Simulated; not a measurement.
# The (001) face of hcp Zn (6-atom slab): surface electronic structure, part 3 of 3

Wanted: the bands by layer, the work function or ionisation potential, and valence spectra of the (001) face of hcp Zn (6-atom slab).

DFT, PBEsol, plane-wave PAW, default files, scalar-relativistic.

So far, work function, upper face (eV): step 2 (relaxation) 4.16.

### 3. Bands by layer (continued)

Regions along c: top from 15.1 to 22.6 Å, middle from 10.3 to 15.1 Å.

States with weight above 0.08 nearest the zero at K of the zone, within the window kept, -8.0 to 2.1 eV (levels that the program groups as degenerate share a row):

| E (eV) | weight, total | weight, top | weight, middle |
| --- | --- | --- | --- |
| -7.21 | 1.00 | 0.39 | 0.23 |
| -7.17 | 2.00 | 0.26 | 1.49 |
| -7.09 | 2.00 | 0.83 | 0.33 |
| -7.03 | 2.00 | 0.97 | 0.07 |
| -0.17 | 2.00 | 0.48 | 1.03 |
| 0.04 | 1.00 | 0.23 | 0.54 |
| 0.19 | 2.00 | 0.71 | 0.58 |
| 0.52 | 1.00 | 0.41 | 0.18 |
| 1.05 | 2.00 | 0.77 | 0.46 |
| 1.50 | 1.00 | 0.33 | 0.34 |

States with weight above 0.08 nearest the zero at Γ of the zone, within the window kept, -8.0 to 2.1 eV (levels that the program groups as degenerate share a row):

| E (eV) | weight, total | weight, top | weight, middle |
| --- | --- | --- | --- |
| -7.19 | 2.00 | 0.60 | 0.80 |
| -7.15 | 1.00 | 0.34 | 0.31 |
| -7.14 | 2.00 | 0.30 | 1.39 |
| -6.97 | 2.00 | 1.00 | 0.01 |
| -6.97 | 2.00 | 1.00 | 0.01 |
| -5.83 | 1.00 | 0.35 | 0.30 |
| -4.01 | 1.00 | 0.38 | 0.25 |
| -2.68 | 1.00 | 0.38 | 0.25 |
| -0.21 | 1.00 | 0.35 | 0.31 |
| 2.10 | 1.00 | 0.37 | 0.23 |

States with weight above 0.08 nearest the zero at M of the zone, within the window kept, -8.0 to 2.1 eV (levels that the program groups as degenerate share a row):

| E (eV) | weight, total | weight, top | weight, middle |
| --- | --- | --- | --- |
| -2.98 | 1.00 | 0.23 | 0.54 |
| -2.63 | 1.00 | 0.41 | 0.18 |
| -2.33 | 1.00 | 0.17 | 0.67 |
| -2.22 | 1.00 | 0.31 | 0.37 |
| -1.69 | 1.00 | 0.45 | 0.10 |
| -1.58 | 1.00 | 0.42 | 0.16 |
| 0.30 | 1.00 | 0.29 | 0.42 |
| 0.39 | 1.00 | 0.30 | 0.41 |
| 1.29 | 1.00 | 0.41 | 0.17 |
| 1.51 | 1.00 | 0.35 | 0.29 |

The largest force component on a free atom is 0.029 eV/Å, so the atoms are at rest for these settings too. The work function differs by 0.04 eV from that of the relaxation's coarser mesh, a measure of the mesh error. At the Fermi level the DOS is 1.04 states/eV a cell.

### 4. Other settings

This step: DFT, PBEsol, plane-wave PAW, default files, scalar-relativistic; changed: scf.convergence.dr2_threshold = 0.0001.

Other settings are tried.

input.yaml

```yaml
crystal:
  lattice:
    - [2.67, 0.0, 0.0]
    - [-1.335, 2.3122878281, 0.0]
    - [0.0, 0.0, 25.415]
  atoms:
    - { symbol: Zn, position: [0.3333333333, 0.6666666667, 0.7334400108] }
    - { symbol: Zn, position: [0.6666666667, 0.3333333333, 0.6401242729] }
    - { symbol: Zn, position: [0.3333333333, 0.6666666667, 0.548849105] }
    - { symbol: Zn, position: [0.6666666667, 0.3333333333, 0.451150895] }
    - { symbol: Zn, position: [0.3333333333, 0.6666666667, 0.3598757271] }
    - { symbol: Zn, position: [0.6666666667, 0.3333333333, 0.2665599892] }
kpoints:
  mp_grid: { grid: [18, 18, 1] }
scf:
  occupations: { method: fermi_dirac, width: 0.05 }
  n_extra_bands: 8
  convergence: { dr2_threshold: 0.0001 }
hamiltonian:
  xc: pbesol
  pseudopotentials: { kind: paw }
output:
  forces: true
  write_potential: true
  volumetric_format: []
  dos:
    projected: true
    de: 0.05
    e_range: [-30, 12]
    method: { smearing: { sigma: 0.15, scheme: gaussian } }
```

Launch:

```console
$ dft run input.yaml --threads 4 --pin off --max-ram 10240MiB --backend cpu --events-out ev --progress --plain --runs-dir out
```

Numbers of over 12 decimals in the logs are rounded to 6 here.

The program printed:

```text
Warning: scf.convergence.dr2_threshold = 1e-4 eV is looser than this run's default, which is 1e-7 eV or tighter. The error in the forces grows as the threshold's square root, so leave the key out unless less accurate forces are enough
[...]
Crystal: 6 atoms, lattice volume = 156.907 Å³
Basis set: ecut = 420 eV, 3115 PW (Γ), exchange–correlation on 36×36×360 points (8 copies of the dense FFT grid, shifted against one another)
Bands: 44, of which v1, the nominal top of the filled ones, is band 36 counted from 1 (35 counted from 0)
Symmetry: 12 space group operations
[...]
k-points: 37 of 324
[...]
SCF iter   1: F=—  HF=-19684.973489 eV  |F-HF|=—  |Δ(HF+E_count)|=         —  Δρ=3.71e-3  dr2=3.16e-1  ethr=1.77e-3  ⟨swp⟩=13.6  Hψ=9969  notcnv=0  defer=22
[...]
SCF iter   6: F=-19684.960075 eV  HF=-19684.960075 eV  |F-HF|=6.63e-8  |Δ(HF+E_count)|=   8.83e-7  Δρ=2.68e-5  dr2=9.78e-7  ethr=2.11e-8  ⟨swp⟩=19.5  Hψ=19504  notcnv=0
SCF 1 converged in 6 iterations: F = -19684.960075 eV  dr2 = 9.78e-7
[...]
SCF converged after 6 iterations
Free energy (F): -19684.960075 eV
[...]
Internal energy: -19684.951722 eV  (E = F + TS)
E sigma→0 (E₀):  -19684.955899 eV
Entropy (-TS):   -0.008354 eV (-1.392 meV/atom)
Fermi energy:    4.576198 eV
[...]
--- Forces (eV/Å), atoms counted from 1 ---
  atom   1  Zn    -0.00000000    -0.00000000    -0.02892424
  atom   2  Zn     0.00000000     0.00000000     0.01033162
  atom   3  Zn     0.00000000    -0.00000000    -0.24523896
  atom   4  Zn    -0.00000000     0.00000000     0.24523896
  atom   5  Zn     0.00000000    -0.00000000    -0.01033162
  atom   6  Zn    -0.00000000     0.00000000     0.02892424
  max |Σ_I F_I| component: 3.70e-17 eV/Å
--- Band table (eV; the first three rows and the last of 37) ---
  k-point 0: bands = [... 32 lower, -2.3973, -2.3973, -1.2575, 0.5703, 1.8956, 4.3649, 6.6767, 8.1973, ... 4 higher]
  k-point 1: bands = [... 32 lower, -2.3993, -2.3449, -1.1522, 0.6452, 2.0193, 4.4531, 6.7586, 8.2816, ... 4 higher]
  k-point 2: bands = [... 32 lower, -2.4050, -2.1207, -0.8727, 0.8662, 2.3787, 4.7186, 7.0045, 8.5341, ... 4 higher]
  k-point 36: bands = [... 32 lower, 4.6123, 4.7668, 4.7668, 5.0985, 5.6278, 5.6278, 6.0716, 6.9860, ... 4 higher]
```

It took 6.1 s on 4 threads of Arm Neoverse V1, shared host; peak memory 0.57 GiB.

Residual by cycle:

cycle, log10 residual and a bar from the least value:
```
        1       -0.5 ##############################
        2       -0.5 ##############################
        3       -1.3 ##########################
        4       -3.8 ############
        5       -4.8 ######
        6       -6.0
```

The setting was moved on purpose (scf.convergence.dr2_threshold = 0.0001), yet the run converged, and its energy lies within 1 meV an atom of the base run's, at the same geometry.

The two runs compared:

| quantity | this run | sound run | difference |
| --- | --- | --- | --- |
| free energy (eV) | -19684.96 | -19684.96 | 7.3e-7 |
| energy at zero smearing (eV) | -19684.96 | -19684.96 | 9.3e-7 |
| smearing term TS (eV) | 0.0083537 | 0.0083533 | 4.1e-7 |
| Fermi energy (eV) | 4.5762 | 4.5759 | 3.0e-4 |
| gap by band count (eV) | -4.0445 | -4.0445 | 2.0e-7 |
| DOS at the Fermi level (states/eV/cell) | 1.0377 | 1.0376 | 1.0e-4 |
| work function, upper face (eV) | 4.203 | 4.204 | -1.0e-3 |
| work function, lower face (eV) | 4.203 | 4.204 | -1.0e-3 |

### 5. Outcome

| Item | Value |
| --- | --- |
| work function | 4.20 eV |
| Zn 3d centre of the filled part above −10 eV, from the plotted curve, layer 1 | -7.32 eV |
| Zn 3d centre of the filled part above −10 eV, from the plotted curve, layer 3 | -7.59 eV |
| Zn 3d centre of the filled part above −10 eV, from the plotted curve, middle | -7.59 eV |

In words: The Fermi level of the (001) face of hcp Zn (6-atom slab) lies 4.20 eV below the vacuum. No level with weight over 0.3 between −3.0 and 2.1 eV at the labelled points has over 36 % of its weight in the top region and under 6 % in the middle, the test used here for a surface state; levels near these limits can still be surface states of a thicker slab. At 21.2 eV the valence spectrum has its highest listed peak within 10.8 eV at 7.3 eV (Zn 3d). At 1486.7 eV the valence spectrum has its highest listed peak within 12 eV at 7.3 eV (Zn 3d). The shell named is the one with most of the intensity, cross sections included, not always the one with most states there. In the main run, from 1486.7 eV towards hard X-rays the Zn 4s share grows by 42 points, as its cross section falls more slowly with photon energy than those of the shells it gains on. Semilocal functionals put filled localised shells such as Zn 3d too near the top of the filled states. Small or evenly spaced maxima in the DOS and spectra can be ripples of the k-mesh or the slab's few quantum-well levels. The slab's own atoms span 11.9 Å, so bulk bands appear as a few quantum-well levels, and states of the two faces can mix.

[Logs are printed without paths, hosts, clocks, repeated set-up lines and the standing remarks that a program may print on its own settings, such as how far it seeks lower states.]

[Hosts, paths, dates, database ids (printed as entryN), source tags and the programs' standing remarks are cut or masked in the printed files.]

[Maps of the electrostatic potential energy from the program leave out the sawtooth potential of an applied field or a dipole correction, so their vacuum need not be flat; work functions include it.]
